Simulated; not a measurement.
# Co (P6_3/mmc): ballistic conductance, part 3 of 4

Wanted: the ballistic conductance of Co (P6_3/mmc) along low-index directions, as a figure of merit for narrow wires.

unnamed code; plane-wave DFT, PBE, PAW files, collinear spin; ballistic transport by layer matching (Landauer), zero bias.

So far, lead conductance per cell (G₀): step 3 (current along the normal of (001)) 0.939.

### 6. Current along the normal of (102)

The cell is set up so that its first two vectors span the (102) plane. A perfect crystal passes every channel, so the count of right-moving states at the Fermi level is the result.

System of this step: Co. Symmetry: P6_3/mmc, No. 194, hexagonal system. Conventional cell: a = 2.505 Å, b = 2.505 Å, c = 4.089 Å, α = 90.00°, β = 90.00°, γ = 120.00°. Nearest to Co lie 12 Co at 2.50 to 2.51 Å. built on the (1 0 2) plane.

Input file input.yaml:

```yaml
crystal:
  lattice:
    - [5.9626723849, 0.0, 0.0]
    - [0.0, 2.5054, 0.0]
    - [2.8045100268, 0.0, 2.9760877003]
  atoms:
    - { symbol: Co, position: [0.6666666667, 0.0, 0.0833333333], spin: 2.0 }
    - { symbol: Co, position: [0.8333333333, 0.5, 0.4166666667], spin: 2.0 }
    - { symbol: Co, position: [0.1666666667, 0.5, 0.5833333333], spin: 2.0 }
    - { symbol: Co, position: [0.3333333333, 0.0, 0.9166666667], spin: 2.0 }
magnetization:
  spin_polarized: true
hamiltonian:
  xc: pbe
scf:
  occupations: { method: fermi_dirac, width: 0.1 }
kpoints:
  mp_grid: { grid: [9, 16, 13] }
output:
  transmission:
    leads: [[0, 0]]
    kmesh: [20, 32]
    e_range: [-0.27, 0.27]
    de: 0.036
```

Run with:

```bash
> dft run input.yaml --threads 4 --pin off --max-ram 15360MiB --backend cpu --events-out ev --progress --plain --runs-dir out
```

Numbers of over 12 decimals in the logs are rounded to 6 here.

The program printed:

```text
Warning: crystal.symmetry: narrowed to the stabiliser of the k-point mesh — unitary ops 16 → 8; excluded 8 operations that carry a point of the 9×16×13 mesh (shift [0, 0, 0]) off the mesh (the run samples exactly the mesh kpoints.mp_grid names, as under crystal.symmetry.detect: false, and its converged state has the mesh's symmetry, not the crystal's; ε∞, the Born charges and the force constants of a linear response (`dielectric:` by the response, `phonons.method: dfpt`) are averaged over those of the crystal's operations that the state keeps within a tolerance, where `mesh_tensors`, `unaveraged_element` or `gamma_mean_max_change_ev_ang2` stands beside them; [rest of the remark cut]
[...]
Crystal: 4 atoms, lattice volume = 44.459 Å³
Basis set: ecut = 420 eV, 855 PW (Γ)
Bands: 46, of which v1, the nominal top of the filled ones, is band 34 counted from 1 (33 counted from 0)
Symmetry: 8 space group operations
k-points: 531 of 1872
[...]
Starting moments: Σ|m| = 8 μB on 4 of 4 sites
[...]
SCF iter   1: F=—  HF=-20503.441457 eV  |F-HF|=—  |Δ(HF+E_count)|=         —  Δρ=7.72e-2 (↑5.45e-2 ↓7.72e-2)  dr2=4.34e0  dr2_m=1.13e-1  M=6.965 μB ∫|m|=7.271 μB  β_m=0.30  ethr=3.10e-3  ⟨swp⟩=5.6  Hψ=156520  notcnv=0  defer=964
[...]
SCF iter  10: F=-20504.649885 eV  HF=-20504.649885 eV  |F-HF|=5.58e-9  |Δ(HF+E_count)|=   9.58e-9  Δρ=3.64e-6 (↑3.64e-6 ↓2.67e-6)  dr2=9.29e-9  dr2_m=1.45e-10  M=6.504 μB ∫|m|=7.180 μB  ethr=1.47e-10  ⟨swp⟩=5.7  Hψ=161206  notcnv=0
SCF 1 converged in 10 iterations: F = -20504.649885 eV  dr2 = 9.29e-9
[...]
transmission: 152 of 1496 steps passed
transmission: 300 of 1496 steps passed
[...]
transmission: 1496 of 1496 steps passed
SCF converged after 10 iterations
Magnetization: 6.5039 μB (37.2519 up, 30.7481 down)
Absolute magnetization: 7.1820 μB (∫|ρ↑−ρ↓|, with the PAW one-centre terms)
[...]
Per-site moments (μB) at R_I (Å): [(1.703235, 1.033141), (1.703235, 1.033141), (1.703235, 1.033141), (1.703235, 1.033141)]
Free energy (F): -20504.649885 eV
[...]
Internal energy: -20504.522910 eV  (E = F + TS)
E sigma→0 (E₀):  -20504.586398 eV
Entropy (-TS):   -0.126974 eV (-31.744 meV/atom)
Fermi energy:    18.173109 eV
[...]
--- Band table (eV; the first three rows and the last of 1062) ---
  k-point 0 ↑: bands = [... 30 lower, 16.2523, 16.2528, 17.2903, 17.2908, 17.4561, 17.4927, 17.5941, 17.8970, ... 8 higher]
  k-point 1 ↑: bands = [... 30 lower, 16.2678, 16.2745, 16.9248, 17.2933, 17.4090, 17.4711, 17.5663, 18.0691, ... 8 higher]
  k-point 2 ↑: bands = [... 30 lower, 16.3423, 16.4419, 16.4427, 17.2803, 17.2947, 17.3741, 17.5173, 18.1999, ... 8 higher]
  k-point 530 ↓: bands = [... 30 lower, 19.3507, 19.3507, 19.4368, 19.4368, 19.5166, 19.5166, 20.5707, 20.5707, ... 8 higher]
--- Transmission ---
  basis      : 127 plane waves across, 4 finite elements along
  points     : 187, standing for a mesh of 20 x 32
[...]
crystal 0  : Co4, at the sites [0, 0], period 2.9761 Å: whole cells are its period
[...]
filled         : 5.2 meV over the level at which it is neutral
    channels       : 1.796875e0 up, 3.198438e0 down
[...]
slowest decay  : 0.0570 /Å at (0.2000, 0.4375)
```

It took 8.4 min on 4 threads of Intel Xeon 6975P-C (Granite Rapids), shared host; peak memory 1.7 GiB; 24 min of CPU time.

Numbers from this step:

| Item | Value |
| --- | --- |
| free energy | -20504.6499 eV |
| energy at zero smearing | -20504.5864 eV |
| magnetization | 6.504 μB |
| absolute magnetization | 7.182 μB |
| site moments | 1.703, 1.703, 1.703, 1.703 μB |
| cell area | 14.94 Å² |
| ballistic conductance of the lead | 1.29e15 S/m² |
| estimated errors of the lead's conductance | 0, 1.3, 0.2 % (band edges, k-mesh, distance from neutral) |
| lead conductance per cell | 2.496 G₀ |

Per spin. The open channels, zone mean by energy, zero at the Fermi level:

```
energy (eV)  lead up  lead down
     -0.270     1.65       2.87
     -0.234     1.68       2.91
     -0.198     1.67       2.99
     -0.162     1.68       3.04
     -0.126      1.7       3.10
     -0.090     1.73       3.13
     -0.054     1.75       3.17
     -0.018     1.77       3.18
      0.018     1.80       3.20
      0.054     1.84       3.27
      0.090     1.85       3.27
      0.126     1.86       3.31
      0.162     1.87       3.26
      0.198     1.88       3.25
      0.234     1.89       3.30
      0.270     1.89       3.28
```

Open channels over k1 and k2. At -0.0180 eV from the Fermi level (the log's summary may quote the solved energy on the other side of it), spin up.

Ten even steps from '0' (0.00) to '9' (4.00), each cell a mean:
```
00000000001000000000
34444432223222344444
55555554222224555555
55555555322235555555
55555555522255555555
55555555552555555555
55555555556555555555
55555555577755555555
55555555677765555555
55555557778777555555
55555577779777755555
55555567779777655555
55555555777775555555
55555555577755555555
55555555567655555555
55555555553555555555
55555555532355555555
55555555422245555555
55555555222225555555
44444443222223444444
01111101113111011111
00000000000000000000
```
Columns: k1 (b1) from -0.5 to 0.45; rows upwards: k2 (b2) from -0.5 to 0.469.

Open channels over k1 and k2. At -0.0180 eV from the Fermi level (the log's summary may quote the solved energy on the other side of it), spin down.

Ten even steps from '_' (2.00) to '@' (8.00), each cell a mean:
```
______..::--::..::==++==::..::--::..____
__________::--::::::--::::::--::________
________________________________________
______________..............____________
______________..............____________
..__________......::..::......__________
____..----------::......::----------..__
____::----------..........----------::__
__..------------..........------------..
++++----++++++--..........--++++++----++
@@%%**==++++++++..........++++++++==**%%
##**==--++++++==..........==++++++--==**
..::------------..........------------::
__..::----------..........----------::..
____..----------::......::----------..__
::..__..............__..............__..
______________....::::::....____________
__________......................________
________________________________________
__________..::::::..::..::::::..________
________::--::..::--==--::..::--::______
______::----__::----**----::__----::____
```
Columns: k1 (b1) from -0.5 to 0.45; rows upwards: k2 (b2) from -0.5 to 0.469.

Spin up, k parallel (0, 0); listed up to 1.5 Å⁻¹. Table of Im kz of the slowest decaying states by energy, zero at the Fermi level:

```
energy (eV)  decay 1 (Å⁻¹)  decay 2 (Å⁻¹)  decay 3 (Å⁻¹)  decay 4 (Å⁻¹)
     -0.270          0.383          0.679          0.707          0.723
     -0.234          0.401          0.707          0.713          0.736
     -0.198          0.417          0.719          0.735          0.748
     -0.162          0.433          0.725          0.759          0.761
     -0.126          0.447          0.731          0.771          0.786
     -0.090          0.461          0.736          0.781          0.810
     -0.054          0.474          0.741          0.792          0.832
     -0.018          0.487          0.747          0.802          0.855
      0.018          0.499          0.752          0.811          0.876
      0.054          0.510          0.757          0.821          0.897
      0.090          0.120          0.521          0.762           0.83
      0.126          0.179          0.532          0.767          0.839
      0.162          0.223          0.542          0.771          0.847
      0.198          0.260          0.552          0.776          0.856
      0.234          0.292          0.561          0.780          0.864
      0.270          0.322          0.570          0.785          0.872
```

Spin down, k parallel (0, 0); listed up to 1.5 Å⁻¹. The Im kz of the slowest decaying states by energy, zero at the Fermi level:

```
energy (eV)  decay 1 (Å⁻¹)  decay 2 (Å⁻¹)  decay 3 (Å⁻¹)  decay 4 (Å⁻¹)
     -0.270         0.0237         0.0766          0.138          0.347
     -0.234         0.0909          0.129          0.157          0.338
     -0.198          0.103          0.172          0.175          0.324
     -0.162          0.116          0.186          0.207          0.274
     -0.126          0.138          0.156          0.198          0.232
     -0.090          0.116          0.208          0.251          0.429
     -0.054          0.128          0.218          0.267          0.464
     -0.018          0.135          0.227          0.279          0.482
      0.018          0.140          0.234          0.289          0.482
      0.054          0.145          0.241          0.297          0.482
      0.090          0.150          0.247          0.303          0.481
      0.126          0.153          0.252          0.307          0.481
      0.162          0.156          0.256          0.309          0.481
      0.198          0.159          0.258          0.310          0.482
      0.234          0.162          0.260          0.309          0.483
      0.270          0.163          0.261          0.306          0.484
```

The ballistic conductance of the lead is 1.3e15 S/m², 20 % over the 1.1e15 S/m² of the last finished run.

### 7. Sums over the Fermi surface

This step: plane-wave DFT, PBE, PAW files, collinear spin; ballistic transport by layer matching (Landauer), zero bias; Drude sums at 300 K from the states by energy.

This step gave:

```
neutral level                                   : -0.002565 eV from the run's Fermi level
DOS at the Fermi level                          : 1.826 states/eV a cell
DOS at the Fermi level per atom                 : 0.9130 states/eV an atom
plasma energies                                 : 6.127, 6.127, 6.720 eV
r.m.s. Fermi speed                              : 432117 m/s
resistivity × relaxation time, principal values : 1.08e-21, 1.30e-21, 1.30e-21 Ω m s
resistivity × relaxation time                   : 1.22e-21 Ω m s
DOS at Fermi up                                 : 0.3099 states/eV a cell
DOS at Fermi dn                                 : 1.516 states/eV a cell
```

Conductivity over relaxation time, 300 K, Cartesian axes of the cell (S/(m s)):

```
767265999999999934464                -18905                   440
               -18905 767265999999999934464                     0
                  440                     0 922766000000000065536
```

The density of states, thermal kernel of 300 K by energy, zero at the neutral level; read off at these points:

```
energy (eV)  density of states, thermal kernel of 300 K (states/eV a cell)
      -1.50                                                           2.95
      -1.35                                                           4.32
      -1.20                                                           4.46
      -1.05                                                           5.26
      -0.95                                                           5.94
      -0.80                                                           7.09
      -0.75                                                           7.20
      -0.65                                                           6.38
      -0.50                                                           3.06
      -0.35                                                           2.30
      -0.20                                                           1.90
      -0.05                                                           1.86
       0.00                                                           1.83
       0.05                                                           1.81
       0.20                                                           1.79
       0.35                                                           1.79
       0.50                                                           1.83
       0.65                                                           2.03
       0.80                                                           2.65
       0.95                                                           3.12
       1.05                                                           3.90
       1.20                                                           4.79
       1.35                                                           1.88
       1.50                                                          0.770
```

Squared plasma energy against chemical potential, zero at the neutral level:

```
chemical potential (eV)  xx = yy (eV²)  zz (eV²)
                  -1.50           25.5      32.8
                  -1.40           28.0      33.3
                  -1.35           29.8      34.1
                  -1.25           33.2      34.8
                  -1.20           34.3      34.7
                  -1.10           35.2      35.0
                  -1.00           34.8      36.7
                  -0.95           34.4      36.9
                  -0.85           33.5      34.1
                  -0.75           32.4      29.7
                  -0.70           32.1      28.8
                  -0.60           30.7      29.3
                  -0.55           30.3      30.5
                  -0.45           30.1      34.1
                  -0.35           30.3      36.4
                  -0.30           30.8      37.5
                  -0.20           32.8      39.9
                  -0.10           35.1      42.6
                  -0.05           36.3      43.8
                   0.00           37.5      45.2
                   0.05           38.9      46.6
                   0.10           40.1      47.9
                   0.20           42.5      49.3
                   0.30           45.0      50.2
                   0.35           46.3      50.5
                   0.45           48.8      51.2
                   0.55           51.2      52.0
                   0.60           52.3      52.6
                   0.70           54.0      55.1
                   0.75           54.7      56.6
                   0.85           55.9      61.1
                   0.95           56.3      65.0
                   1.00           56.5      65.7
                   1.10           56.6      64.5
                   1.20           55.7      62.3
                   1.25           55.1      61.8
                   1.35           55.1      61.3
                   1.40           56.2      62.4
                   1.50           58.9      65.7
```

The last column is rho x lambda for a spherical Fermi surface alone. Sharvin, by row:

```
   run  G per area (S/m²)  0.75 / (G per area) (Ω m²)
hkl001            1.34e15                    5.61e-16
hkl100            1.05e15                    7.17e-16
hkl110            1.08e15                    6.97e-16
hkl102            1.29e15                    5.79e-16
```

### 8. Transmission mesh of span 20 Å

This rung of the mesh ladder takes 10×10 points.

This step: plane-wave DFT, PBE, PAW files, collinear spin; ballistic transport by layer matching (Landauer), zero bias.

System of this step: Co. The structure is hexagonal, space group P6_3/mmc (No. 194). Conventional cell: a = 2.505 Å, b = 2.505 Å, c = 4.089 Å, α = 90.00°, β = 90.00°, γ = 120.00°. Co has 12 Co at 2.50 to 2.51 Å nearest. built on the (0 0 1) plane.

input.yaml, the sections that differ from step 6:

```yaml
crystal:
  lattice:
    - [2.5054, 0.0, 0.0]
    - [-1.2527, 2.1697400466, 0.0]
    - [0.0, 0.0, 4.0893]
  atoms:
    - { symbol: Co, position: [0.6666666667, 0.3333333333, 0.25], spin: 2.0 }
    - { symbol: Co, position: [0.3333333333, 0.6666666667, 0.75], spin: 2.0 }
kpoints:
  mp_grid: { grid: [18, 18, 10] }
output:
  transmission:
    leads: [[0, 0]]
    kmesh: [10, 10]
    e_range: [-0.27, 0.27]
    de: 0.036
# magnetization, hamiltonian, scf: as in step 6
```

The program printed:

```text
[...]
Crystal: 2 atoms, lattice volume = 22.230 Å³
Basis set: ecut = 420 eV, 427 PW (Γ)
Bands: 23, of which v1, the nominal top of the filled ones, is band 17 counted from 1 (16 counted from 0)
Symmetry: 24 space group operations
[...]
k-points: 222 of 3240
[...]
Starting moments: Σ|m| = 4 μB on 2 of 2 sites
[...]
SCF iter   1: F=—  HF=-10251.715054 eV  |F-HF|=—  |Δ(HF+E_count)|=         —  Δρ=7.70e-2 (↑5.45e-2 ↓7.70e-2)  dr2=2.16e0  dr2_m=5.60e-2  M=3.481 μB ∫|m|=3.634 μB  β_m=0.30  ethr=3.10e-3  ⟨swp⟩=4.9  Hψ=37384  notcnv=0
[...]
SCF iter  10: F=-10252.325353 eV  HF=-10252.325353 eV  |F-HF|=1.82e-12  |Δ(HF+E_count)|=   6.35e-9  Δρ=8.26e-7 (↑3.77e-7 ↓8.26e-7)  dr2=1.00e-10  dr2_m=5.06e-11  M=3.242 μB ∫|m|=3.583 μB  ethr=9.55e-11  ⟨swp⟩=1.5  Hψ=27482  notcnv=0
SCF 1 converged in 10 iterations: F = -10252.325353 eV  dr2 = 1.00e-10
[...]
transmission: 18 of 168 steps passed
transmission: 36 of 168 steps passed
[...]
transmission: 168 of 168 steps passed
SCF converged after 10 iterations
Magnetization: 3.2423 μB (18.6212 up, 15.3788 down)
Absolute magnetization: 3.5838 μB (∫|ρ↑−ρ↓|, with the PAW one-centre terms)
[...]
Per-site moments (μB) at R_I (Å): [(1.698988, 1.033141), (1.698988, 1.033141)]
Free energy (F): -10252.325353 eV
[...]
Internal energy: -10252.262804 eV  (E = F + TS)
E sigma→0 (E₀):  -10252.294079 eV
Entropy (-TS):   -0.062548 eV (-31.274 meV/atom)
Fermi energy:    18.174505 eV
[...]
--- Band table (eV; the first three rows and the last of 444) ---
  k-point 0 ↑: bands = [... 13 lower, 15.8918, 15.8918, 16.2550, 16.2550, 17.2931, 17.2931, 17.8982, 24.1179, ... 2 higher]
  k-point 1 ↑: bands = [... 13 lower, 15.8663, 15.8663, 16.3141, 16.3141, 17.2876, 17.2876, 17.4993, 24.7145, ... 2 higher]
  k-point 2 ↑: bands = [... 13 lower, 15.7979, 15.7979, 16.4591, 16.4591, 16.6572, 17.2654, 17.2654, 26.1765, ... 2 higher]
  k-point 221 ↓: bands = [... 13 lower, 16.4512, 17.9987, 17.9987, 19.2411, 19.2411, 24.3440, 24.3440, 25.9962, ... 2 higher]
--- Transmission ---
  basis      : 55 plane waves across, 6 finite elements along
  points     : 14, standing for a mesh of 10 x 10
[...]
crystal 0  : Co2, at the sites [0, 0], period 4.0893 Å: whole cells are its period
[...]
filled         : 40.5 meV over the level at which it is neutral
    channels       : 6.000000e-1 up, 1.370000e0 down
[...]
slowest decay  : 0.1202 /Å at (0.0000, 0.0000)
```

Wall time 4.6 s (4 threads); peak memory 0.53 GiB; 16 s of CPU time.

The run finished with changed settings (output.transmission.kmesh = [10, 10]); it serves as a test.

(Part 3 of 4 ends here.)

[Logs are printed without paths, hosts, clocks, repeated set-up lines and the standing remarks that a program may print on its own settings, such as how far it seeks lower states.]

[Hosts, paths, dates, database ids (printed as entryN), source tags and the programs' standing remarks are cut or masked in the printed files.]
